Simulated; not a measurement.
# fcc Co(111) / fcc Al(111) interface: specific resistance, part 2 of 2

Wanted: 2AR for the fcc Co(111) / fcc Al(111) interface, at several levels. Experiment: current-perpendicular-to-plane resistances of sputtered multilayers at 4.2 K give 2AR* = 11.1 ± 0.02 fΩ m² and a spin-asymmetry γ = 0.05 (J. Bass, CPP magnetoresistance of magnetic multilayers: a critical review, arXiv:1511.07387 (2015), Table 13). Those interfaces are textured, rough and intermixed over some layers.

unnamed code; plane-wave DFT, PBE, PAW files, collinear spin; ballistic transport by layer matching (Landauer), zero bias (the session's first sound run).

So far, absolute magnetization (μB): step 2 (transmission: PBE) 16.5; step 6 (LDA) 15.6; step 8 (r2SCAN, cutoff 500 eV) 19.3.

## 10. Transmission: PBE on the lower metal's lattice, k-mesh 17×17×1, in plane spacing 2.505 Å

The common lattice is now the lower metal's own, which puts all the misfit on the upper one. To save time only the energies from -0.06 to 0.06 eV are solved. The mesh is 56×56 and the cutoff, the files' own for this level, 420 eV.

This step: plane-wave DFT, PBE, PAW files, collinear spin; ballistic transport by layer matching (Landauer), zero bias.

The cell differs from the one that the last finished run ended in (a 2.684 → 2.505 Å, b 2.684 → 2.505 Å, c 39.966 → 45.871 Å).

input.yaml reads:

```yaml
crystal:
  lattice:
    - [2.5049914672, 0.0, 0.0]
    - [-1.2524957336, 2.1693862468, 0.0]
    - [0.0, 0.0, 45.8710590855]
  atoms:
    - { symbol: Co, position: [0.0, 0.0, 0.0218002379], spin: 2.0 }
    - { symbol: Co, position: [0.3333333333, 0.6666666667, 0.0663886343], spin: 2.0 }
    - { symbol: Co, position: [0.6666666667, 0.3333333333, 0.1109770308], spin: 2.0 }
    - { symbol: Co, position: [0.0, 0.0, 0.1555654272], spin: 2.0 }
    - { symbol: Co, position: [0.3333333333, 0.6666666667, 0.2001538237], spin: 2.0 }
    - { symbol: Co, position: [0.6666666667, 0.3333333333, 0.2447422201], spin: 2.0 }
    - { symbol: Co, position: [0.0, 0.0, 0.2893306166], spin: 2.0 }
    - { symbol: Co, position: [0.3333333333, 0.6666666667, 0.333919013], spin: 2.0 }
    - { symbol: Co, position: [0.6666666667, 0.3333333333, 0.3785074095], spin: 2.0 }
    - { symbol: Al, position: [0.0, 0.0, 0.4340629651] }
    - { symbol: Al, position: [0.3333333333, 0.6666666667, 0.5005856797] }
    - { symbol: Al, position: [0.6666666667, 0.3333333333, 0.5671083944] }
    - { symbol: Al, position: [0.0, 0.0, 0.633631109] }
    - { symbol: Al, position: [0.3333333333, 0.6666666667, 0.7001538237] }
    - { symbol: Al, position: [0.6666666667, 0.3333333333, 0.7666765384] }
    - { symbol: Al, position: [0.0, 0.0, 0.833199253] }
    - { symbol: Al, position: [0.3333333333, 0.6666666667, 0.8997219677] }
    - { symbol: Al, position: [0.6666666667, 0.3333333333, 0.9662446823] }
magnetization:
  spin_polarized: true
kpoints:
  mp_grid: { grid: [17, 17, 1] }
hamiltonian:
  xc: pbe
scf:
  occupations: { method: fermi_dirac, width: 0.1 }
output:
  transmission:
    leads: [[3, 4], [12, 13]]
    kmesh: [56, 56]
    e_range: [-0.06, 0.06]
    de: 0.04
  write_potential: true
  write_density: true
  volumetric_format: npy
```

On the command line:

```
dft run input.yaml --threads 4 --pin off --max-ram 15360MiB --backend cpu --events-out ev --progress --plain --runs-dir out
```

Wall time 2.4 min (4 threads of Arm Neoverse V1, shared host); peak memory 1.9 GiB.

This step gave:

| Item | Value |
| --- | --- |
| free energy | -50968.5236 eV |
| energy at zero smearing | -50968.2816 eV |
| Fermi energy | 11.90 eV |
| magnetization | 14.86 μB |
| absolute magnetization | 16.34 μB |
| cell area | 5.434 Å² |
| step of the lead's potential | 2 meV |
| step of the upper lead's potential | 1.7 meV |

Per spin. Table of transmission, zone mean by energy, zero at the Fermi level:

```tsv
energy (eV)	T up	T down
-0.0600	0.587	0.521
-0.0200	0.593	0.544
0.0200	0.598	0.557
0.0600	0.606	0.569
```

Nearest the Fermi level spin up passes 0.593 of 0.646 channels of the lower lead and spin down 0.544 of 1.52.

## 11. Resistance: PBE on the lower metal's lattice

This step: plane-wave DFT, PBE, PAW files, collinear spin; ballistic transport by layer matching (Landauer), zero bias; specific resistance of one interface, 1/T less the mean of the leads' 1/N.

This step gave:

```
area resistance                                           : 0.3648 fΩ m²
T over the leads' mean channel count                      : 0.5739
spin asymmetry γ                                          : 0.4492 (R down - R up) / (R down + R up)
twice the interface resistance (2AR, or 2AR* for magnets) : 0.9139 fΩ m²
```

2AR*, the mean of the two spins' resistances, is 0.914 fΩ m² here, against 1.59 in the first run; 57.4 % of the two leads' mean channel count pass, 44.0 % before.

## 12. Transmission: PBE on the upper metal's lattice, k-mesh 15×15×1, in plane spacing 2.8623 Å

And the upper metal's lattice, which puts it on the lower one. To save time only the energies from -0.06 to 0.06 eV are solved. The mesh is 50×50 and the cutoff, the files' own for this level, 420 eV.

This step: plane-wave DFT, PBE, PAW files, collinear spin; ballistic transport by layer matching (Landauer), zero bias.

The cell differs from the one that the last finished run ended in (a 2.505 → 2.862 Å, b 2.505 → 2.862 Å, c 45.871 → 35.132 Å).

input.yaml reads:

```yaml
crystal:
  lattice:
    - [2.862347037, 0.0, 0.0]
    - [-1.4311735185, 2.4788652485, 0.0]
    - [0.0, 0.0, 35.1323090338]
  atoms:
    - { symbol: Co, position: [0.0, 0.0, 0.028463828], spin: 2.0 }
    - { symbol: Co, position: [0.3333333333, 0.6666666667, 0.0730522244], spin: 2.0 }
    - { symbol: Co, position: [0.6666666667, 0.3333333333, 0.1176406209], spin: 2.0 }
    - { symbol: Co, position: [0.0, 0.0, 0.1622290173], spin: 2.0 }
    - { symbol: Co, position: [0.3333333333, 0.6666666667, 0.2068174138], spin: 2.0 }
    - { symbol: Co, position: [0.6666666667, 0.3333333333, 0.2514058102], spin: 2.0 }
    - { symbol: Co, position: [0.0, 0.0, 0.2959942067], spin: 2.0 }
    - { symbol: Co, position: [0.3333333333, 0.6666666667, 0.3405826031], spin: 2.0 }
    - { symbol: Co, position: [0.6666666667, 0.3333333333, 0.3851709996], spin: 2.0 }
    - { symbol: Al, position: [0.0, 0.0, 0.4407265551] }
    - { symbol: Al, position: [0.3333333333, 0.6666666667, 0.5072492698] }
    - { symbol: Al, position: [0.6666666667, 0.3333333333, 0.5737719844] }
    - { symbol: Al, position: [0.0, 0.0, 0.6402946991] }
    - { symbol: Al, position: [0.3333333333, 0.6666666667, 0.7068174138] }
    - { symbol: Al, position: [0.6666666667, 0.3333333333, 0.7733401284] }
    - { symbol: Al, position: [0.0, 0.0, 0.8398628431] }
    - { symbol: Al, position: [0.3333333333, 0.6666666667, 0.9063855577] }
    - { symbol: Al, position: [0.6666666667, 0.3333333333, 0.9729082724] }
magnetization:
  spin_polarized: true
kpoints:
  mp_grid: { grid: [15, 15, 1] }
hamiltonian:
  xc: pbe
scf:
  occupations: { method: fermi_dirac, width: 0.1 }
output:
  transmission:
    leads: [[3, 4], [12, 13]]
    kmesh: [50, 50]
    e_range: [-0.06, 0.06]
    de: 0.04
  write_potential: true
  write_density: true
  volumetric_format: npy
```

Elapsed: 2.4 min, on 4 threads; peak memory 1.6 GiB; 9.3 min of CPU time.

Numbers from this step:

- free energy: -50968.6324 eV
- energy at zero smearing: -50968.3812 eV
- Fermi energy: 12.12 eV
- magnetization: 15.42 μB
- absolute magnetization: 16.44 μB
- cell area: 7.095 Å²
- step of the lead's potential: 7.8 meV
- step of the upper lead's potential: 5.4 meV

Per spin. Transmission, zone mean against energy, zero at the Fermi level:

```tsv
energy (eV)	T up	T down
-0.0600	0.795	0.497
-0.0200	0.802	0.506
0.0200	0.801	0.522
0.0600	0.807	0.535
```

Nearest the Fermi level spin up passes 0.802 of 1.06 channels of the lower lead and spin down 0.506 of 2.89.

## 13. Resistance: PBE on the upper metal's lattice

This step: plane-wave DFT, PBE, PAW files, collinear spin; ballistic transport by layer matching (Landauer), zero bias; specific resistance of one interface, 1/T less the mean of the leads' 1/N.

This step gave:

| Property | Result |
| --- | --- |
| area resistance | 0.5611 fΩ m² |
| T over the leads' mean channel count | 0.3955 |
| spin asymmetry γ | 0.5629 (R down - R up) / (R down + R up) |
| twice the interface resistance (2AR, or 2AR* for magnets) | 1.643 fΩ m² |

2AR*, the mean of the two spins' resistances, is 1.64 fΩ m² here, against 1.59 in the first run; 39.5 % of the two leads' mean channel count pass, 44.0 % before.

## 14. What came out

| Item | Value |
| --- | --- |
| 2AR*, PBE | 1.59 fΩ m² |
| spin asymmetry γ, PBE | 0.725 |
| 2AR*, LDA | 1.46 fΩ m² |
| spin asymmetry γ, LDA | 0.677 |
| 2AR*, r2SCAN | 1.90 fΩ m² |
| spin asymmetry γ, r2SCAN | 0.803 |
| 2AR*, PBE on the lower metal's lattice | 0.914 fΩ m² |
| spin asymmetry γ, PBE on the lower metal's lattice | 0.449 |
| 2AR*, PBE on the upper metal's lattice | 1.64 fΩ m² |
| spin asymmetry γ, PBE on the upper metal's lattice | 0.563 |
| twice the interface resistance (2AR, or 2AR* for magnets), measured | 11.1 fΩ m² at 4.2 K (measured, sputtered multilayers; J. Bass, CPP magnetoresistance of magnetic multilayers: a critical review, arXiv:1511.07387 (2015), Table 13) |
| spin asymmetry γ, measured | 0.05 at 4.2 K (measured, sputtered multilayers; J. Bass, CPP magnetoresistance of magnetic multilayers: a critical review, arXiv:1511.07387 (2015), Table 13) |

What this shows: One interface gives 2AR* = 1.59 fΩ m² (PBE). The functionals span 1.46 to 1.90 fΩ m². A mesh a third as fine gives 1.66 against 1.59 fΩ m². The misfit of 13.3 % is shared out in plane at constant volume, which leaves both metals far from their own cubic or hexagonal shape; the values belong to these strained forms. With a misfit of 13.3 %, the choice of the common lattice gives 0.914 on the lower metal's and 1.64 fΩ m² on the upper one's. Against the measured 11.1 fΩ m², PBE gives 1.59, a ratio of 0.14: a clear miss. A misfit of 13.3 % forced into one lattice distorts both Fermi surfaces, while real films relax by dislocations. The computed spin asymmetry is 0.72 against 0.05, the same sign. The formula assumes diffuse scattering between interfaces; layers sit on ideal sites at each metal's own atomic volume. One magnetic start was tried, and the two spins conduct in parallel without mixing.

[Logs are printed without paths, hosts, clocks, repeated set-up lines and the standing remarks that a program may print on its own settings, such as how far it seeks lower states.]

[Hosts, paths, dates, database ids (printed as entryN), source tags and the programs' standing remarks are cut or masked in the printed files.]
